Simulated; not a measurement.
# Charge state 0 of O_i (4-fold void) in SnO2 (P4_2/mnm), part 2 of 2

Aim: the structure, spin and electronic states of O_i (4-fold void) in SnO2 (P4_2/mnm) with charge 0. The model is a cell of 72 host atoms with 1 O put in.

Plane-wave PAW DFT, PBEsol; relaxation and single points of a defect supercell.

So far. Step 2 (Geometry, PBEsol): Among the atoms that came to bonding distance: O36–O73 1.49 Å (from 1.82).

## (3) Single point on the relaxed structure

Level of this step: plane-wave PAW DFT, PBEsol; single point of a neutral defect supercell on the structure relaxed with PBEsol; PAW set soft_1.

Defect states can disperse in a cell of this size, so the energy is taken again at a 2×2×2 shifted mesh, on the relaxed structure. This run also reports how far each state near the gap is spread.

The sampling is now a 2×2×2 shifted mesh.

q0.point/input.yaml

```yaml
crystal:
  checkpoint: "../q0.relax.run"
  host: checkpoint
basis:
  ecutwfc: 420
  xc_grid: 2
hamiltonian:
  xc: pbesol
  pseudopotentials: { kind: paw, paw: { folder: soft_1 }, xc_functional: pbe }
kpoints:
  mp_grid: { grid: [2, 2, 2], shift: [0.5, 0.5, 0.5] }
scf:
  occupations: { method: fermi_dirac, width: 0.01 }
  max_iter: 60
output:
  forces: true
  eigenvalues: true
  charged_corrections:
    epsilon: [4.6, 4.6, 4.91]
    static_epsilon: [13.48, 13.48, 10.41]
    defect_position: [0.25, 0.0, 0.727055]
  eigenstates: { localisation: true }
  populations: true
  band_densities: [{ bands: [v1, v1] }, { bands: [c1, c1] }]
  write_density: true
  write_potential: true
  volumetric_format: npy
  elf: true
checkpoint:
  read: "../q0.relax.run"
  write: "../q0.point.run"
  compress: false
  write_wavefunctions: false
  write_every: 100000
```

On the command line:

```
> dft run input.yaml --threads 4 --pin off --max-ram 15073MiB --backend cpu --events-out ev --progress --plain --runs-dir out
```

Numbers of over 12 decimals in the logs are rounded to 6 here.

Log:

```text
[...]
crystal.checkpoint: the structure is that of <dir>, a `relax` run, at its step 19: its result, under pbesol at a charge of 0 e; 73 atoms read, 0 with a starting moment; crystal.structure_sha256 for this input is
[...]
Crystal: 73 atoms, lattice volume = 876.309 Å³
Basis set: ecut = 420 eV, 17113 PW (Γ), exchange–correlation on 128×128×144 points (8 copies of the dense FFT grid, shifted against one another)
Bands: 388, of which v1, the nominal top of the filled ones, is band 315 counted from 1 (314 counted from 0)
Symmetry: 1 space group operations
[...]
k-points: 4 of 8 (time reversal used)
[...]
Stability of the state it starts from, as read at its close in the unpolarized treatment: not read negative (Ritz values of 1 − χ₀K, real part plus size of imaginary part, from 1.1 to 1.8, by its mixing steps under no symmetry)
[...]
iter 1 solved again at ethr=1.16e-7 eV; its pass at ethr=3.10e-3 eV (dr2=7.29e-4 eV) is discarded
[...]
SCF iter   6: F=-170274.833521 eV  HF=-170274.833521 eV  |F-HF|=2.34e-8  |Δ(HF+E_count)|=   2.19e-8  Δρ=2.54e-6  dr2=4.36e-8  ethr=1.59e-11  ⟨swp⟩=8.0  Hψ=9389  notcnv=0
SCF 1 converged in 6 iterations: F = -170274.833521 eV  dr2 = 4.36e-8
[...]
SCF converged after 6 iterations
Free energy (F): -170274.833521 eV
[...]
Internal energy: -170274.833521 eV  (E = F + TS)
E sigma→0 (E₀):  -170274.833521 eV
Fermi energy:    10.257467 eV
[...]
--- Forces (eV/Å), atoms counted from 1 ---
  atom   1  Sn    -0.00120818     0.00041930     0.00020918
  atom   2  Sn     0.00275031    -0.00226864    -0.00124509
  [... 10 atoms left out ...]
  atom  13  Sn    -0.00051030     0.00052236    -0.00263138
  atom  14  Sn     0.00019281     0.00208536     0.00096940
  atom  15  O      0.00132632     0.00208370     0.00066816
  atom  16  O     -0.00172981     0.00306346     0.00351069
  [... 12 atoms left out ...]
  atom  29  O      0.00436620    -0.00529561    -0.00101071
  [... 1 atom left out ...]
  atom  31  Sn    -0.00109429    -0.00214484     0.00419993
  [... 3 atoms left out ...]
  atom  35  O      0.00223877    -0.00115887     0.00018157
  atom  36  O      0.01216294     0.01153723     0.00805052
  [... 13 atoms left out ...]
  atom  50  Sn    -0.00456755    -0.00301644    -0.00338499
  [... 22 atoms left out ...]
  atom  73  O     -0.00752667    -0.00141715    -0.00523132
  max |Σ_I F_I| component: 8.50e-5 eV/Å
--- Band table (eV) ---
[...]
[... further k-points left out ...]
--- Löwdin populations: 73 sites ---
  site symbol       q [e]
     0     Sn     12.2839
     1     Sn     12.2852
  [... 10 atoms left out ...]
    12     Sn     12.2842
    13     Sn     12.2858
    14      O      6.7894
    15      O      6.7881
  [... 12 atoms left out ...]
    28      O      6.7952
  [... 1 atom left out ...]
    30     Sn     12.2683
  [... 3 atoms left out ...]
    34      O      6.7895
    35      O      6.4276
  [... 13 atoms left out ...]
    49     Sn     12.2601
  [... 22 atoms left out ...]
    72      O      6.4269
  spilling = 0.004895 (of n_electrons = 630.000000)
--- Band densities, each state counted as filled ---
  window                                       electrons  max residual (eV)  cut levels
  bands: [v1, v1]                               2.000000             3.1e-9           0
  bands: [c1, c1]                               2.000000             1.0e-4           0
```

The job ended after 1.9 min (4 threads of Arm Neoverse V2, shared host; peak memory 5.7 GiB).

Reading the cycles: dr2 is the Hartree energy of the density residual (eV), the measure of convergence; HF is the Harris–Foulkes estimate of the energy, which meets the free energy F at convergence.

Under PBEsol at a 2×2×2 shifted mesh the largest force component on this structure is 0.01 eV/Å.

From eigenstates.tsv, first k-point; energies on the run's zero. The participation number counts the atoms that a state is spread over, of 73; bands count from 0.

| spin | band | energy (eV) | occupation | participation | largest share on | share |
| --- | --- | --- | --- | --- | --- | --- |
| both | 309 | 8.678 | 2.00 | 29.1 | O39 | 0.09 |
| both | 310 | 8.710 | 2.00 | 30.4 | O12 | 0.08 |
| both | 311 | 8.760 | 2.00 | 33.2 | O46 | 0.06 |
| both | 312 | 9.002 | 2.00 | 41.2 | O10 | 0.05 |
| both | 313 | 9.174 | 2.00 | 7.7 | O73 | 0.28 |
| both | 314 | 9.204 | 2.00 | 5.1 | O36 | 0.35 |
| both | 315 | 11.309 | 0.00 | 71.2 | Sn13 | 0.02 |
| both | 316 | 12.769 | 0.00 | 60.7 | Sn68 | 0.03 |
| both | 317 | 12.787 | 0.00 | 59.1 | Sn50 | 0.03 |
| both | 318 | 12.973 | 0.00 | 71.3 | Sn25 | 0.02 |
| both | 319 | 13.479 | 0.00 | 61.0 | Sn61 | 0.03 |

Under PBEsol at the first k-point of a 2×2×2 shifted mesh, the highest filled state is spread over 5 of 73 atoms, and the lowest empty one, 2.10 eV above it, is spread over 71 of 73 atoms.

Löwdin populations of the atoms near the centre, and their excess over far atoms of the same element, which can also hold differences between inequivalent host sites (the log counts sites from 0):

| atom | distance from the centre (Å) | electrons | excess |
| --- | --- | --- | --- |
| O73 | 1.50 | 6.427 | -0.368 |
| O15 | 1.86 | 6.789 | -0.006 |
| O16 | 1.99 | 6.788 | -0.007 |
| O35 | 2.01 | 6.790 | -0.006 |
| O36 | 2.29 | 6.428 | -0.368 |
| Sn14 | 2.45 | 12.286 | 0.004 |
| Sn50 | 2.51 | 12.260 | -0.022 |
| Sn13 | 2.61 | 12.284 | 0.002 |

Smooth density of the highest filled band in the ac plane at fractional y = 0.000, through the centre, with atoms of Sn within 0.45 Å of it.

Values in units of 1e-2 Å⁻³, 13 rows by 16 columns, each cell a mean:
```
0.0 0.0 0.0 0.0 0.0 0.0 0.0 0.0 0.0 0.0 0.1 0.0 0.0 0.0 0.0 0.0
0.0 0.0 0.0 0.0 0.0 0.0 0.0 0.0 0.0 0.2 0.9 0.3 0.0 0.0 0.0 0.0
0.0 0.1 0.1 0.0 0.0 0.0 0.0 0.0 0.0 0.1 0.6 0.2 0.0 0.0 0.0 0.0
0.0 0.1 0.0 0.2 0.9 0.6 0.1 0.0 0.0 0.0 0.0 0.0 0.0 0.0 0.0 0.0
0.0 0.0 0.0 0.6 2.4 1.6 0.2 0.0 0.1 0.0 0.0 0.0 0.0 0.0 0.0 0.0
0.0 0.1 0.0 0.1 0.3 0.2 0.0 0.0 0.0 0.0 0.0 0.0 0.0 0.0 0.0 0.0
0.0 0.0 0.0 0.0 0.0 0.0 0.1 0.1 0.0 0.0 0.0 0.0 0.0 0.0 0.0 0.0
0.0 0.0 0.0 0.0 0.0 0.0 0.1 0.0 0.0 0.0 0.0 0.0 0.0 0.0 0.0 0.0
0.0 0.0 0.0 0.0 0.0 0.0 0.0 0.0 0.0 0.0 0.0 0.0 0.0 0.0 0.0 0.0
0.0 0.0 0.0 0.0 0.0 0.0 0.0 0.0 0.0 0.0 0.0 0.0 0.0 0.0 0.0 0.0
0.0 0.0 0.0 0.0 0.0 0.0 0.1 0.0 0.0 0.0 0.1 0.0 0.0 0.0 0.0 0.0
0.0 0.0 0.0 0.0 0.0 0.0 0.0 0.0 0.0 0.0 0.0 0.0 0.0 0.0 0.0 0.0
0.0 0.0 0.0 0.0 0.0 0.0 0.0 0.0 0.0 0.0 0.0 0.0 0.0 0.0 0.0 0.0
```
Columns run along a (9.5 Å), rows up along c (9.6 Å). Atoms in or near the plane, at fractional coordinates: Sn at (0.00, 0.00), Sn at (0.99, 0.33), Sn at (0.00, 0.67), Sn at (0.50, 0.00), Sn at (0.50, 0.34), Sn at (0.51, 0.67).

Smooth density of the lowest empty band in the ac plane at fractional y = 0.000, through the centre, with atoms of Sn within 0.45 Å of it.

Ten even steps from '0' (-3.45 × 1e-3 Å⁻³) to '9' (7.25 × 1e-3 Å⁻³), each cell a mean:
```
258643333468624775333335774
886433333346888753333334578
654333333334565433333333345
433333333333343344333333334
543333333333444443333333334
875433333345687643333333467
788643333468877875333334687
048743334579601686433335872
268743333469734785433335774
887543333346888754333334578
654333333333565433333333345
333333333333343333333333333
433333333333444333333333334
654333333345787643333333456
677543333468767874333334676
158643333478402785433345761
367643333468634775333345773
876433333346788754333334578
543333333334555433333333345
433333333333343333333333333
433333333333444333333333334
764333333345677543333333457
677543333458867864333334687
048643333478401785333335771
```
Columns run along a (9.5 Å), rows up along c (9.6 Å). Atoms in or near the plane, at fractional coordinates: Sn at (0.00, 0.00), Sn at (0.99, 0.33), Sn at (0.00, 0.67), Sn at (0.50, 0.00), Sn at (0.50, 0.34), Sn at (0.51, 0.67).

ELF in the ac plane at fractional y = 0.000, through the centre, with atoms of Sn within 0.45 Å of it. It is the smooth field of the valence electrons, not physical close to the nuclei.

Ten even steps from '0' (0.00) to '9' (0.79), each cell a mean:
```
002110000012000121000001210
122110000112211222100001221
124431001354212477520014532
136762002687312699830037752
135651001576312588720026642
222310000133222244200002322
012100000012100121000001121
002100034312000121000001210
002100157522100121000001210
122100035311211221000001221
123310001011112354200014432
136631000023212577410036641
135530000133212466300025531
223210000012222232100012222
012100000012100221000001220
002110000112000121000011210
012100000112000121000001210
122210000112211221000001221
124531001354212354200013432
147862002676312587410036741
136751001465312576300036641
223310000122222232100012322
012100000012100221000001121
002110000112000121000001210
```
Columns run along a (9.5 Å), rows up along c (9.6 Å). Atoms in or near the plane, at fractional coordinates: Sn at (0.00, 0.00), Sn at (0.99, 0.33), Sn at (0.00, 0.67), Sn at (0.50, 0.00), Sn at (0.50, 0.34), Sn at (0.51, 0.67).

## (4) Outcome

```
charge                                                                 : 0
total moment                                                           : none, the run has no spin polarisation
energy gained in the first finished relaxation of this state as set up : 5.30 eV, from the start as set up
largest displacement from the places given at the start                : 1.50 Å
neighbours of O73                                                      : O 1.49, Sn 2.04, Sn 2.20, O 2.49, O 2.58, Sn 2.69 Å
highest filled state at the first k-point                              : spread over 5 of 73 atoms
lowest empty state at the first k-point                                : 2.10 eV above it, spread over 71 of 73 atoms
```

**Reading.** At charge 0 the cell relaxes by 5.30 eV from its start (a figure that depends in part on that start) in its first finished relaxation; after the last one (PBEsol) atoms stand up to 1.50 Å from the places given at the start; at the first k-point the highest filled state is spread over 5 of 73 atoms and the lowest empty one lies 2.10 eV above it. The energy fell by 5.305 eV from the randomly displaced start; against the sites as typed, O73 ends farthest off, by 1.50 Å, once the mean shift is taken out. O73 ends 1.50 Å from where it was put, so the defect's name tells the start alone. Limits: PBEsol makes the gap too small and tends to spread out bound carriers; spin–orbit coupling, which can matter with heavy atoms, is left out.

[Logs are printed without paths, hosts, clocks, repeated set-up lines and the standing remarks that a program may print on its own settings, such as how far it seeks lower states.]

[Hosts, paths, dates, database ids (printed as entryN), source tags and the programs' standing remarks are cut or masked in the printed files.]

[A defect's name tells the site on which it was built; relaxed atoms can leave that site.]

[For some hosts the program warned that the k-mesh of the response run may be too coarse for force constants and the static dielectric constant; such warnings are not shown here.]
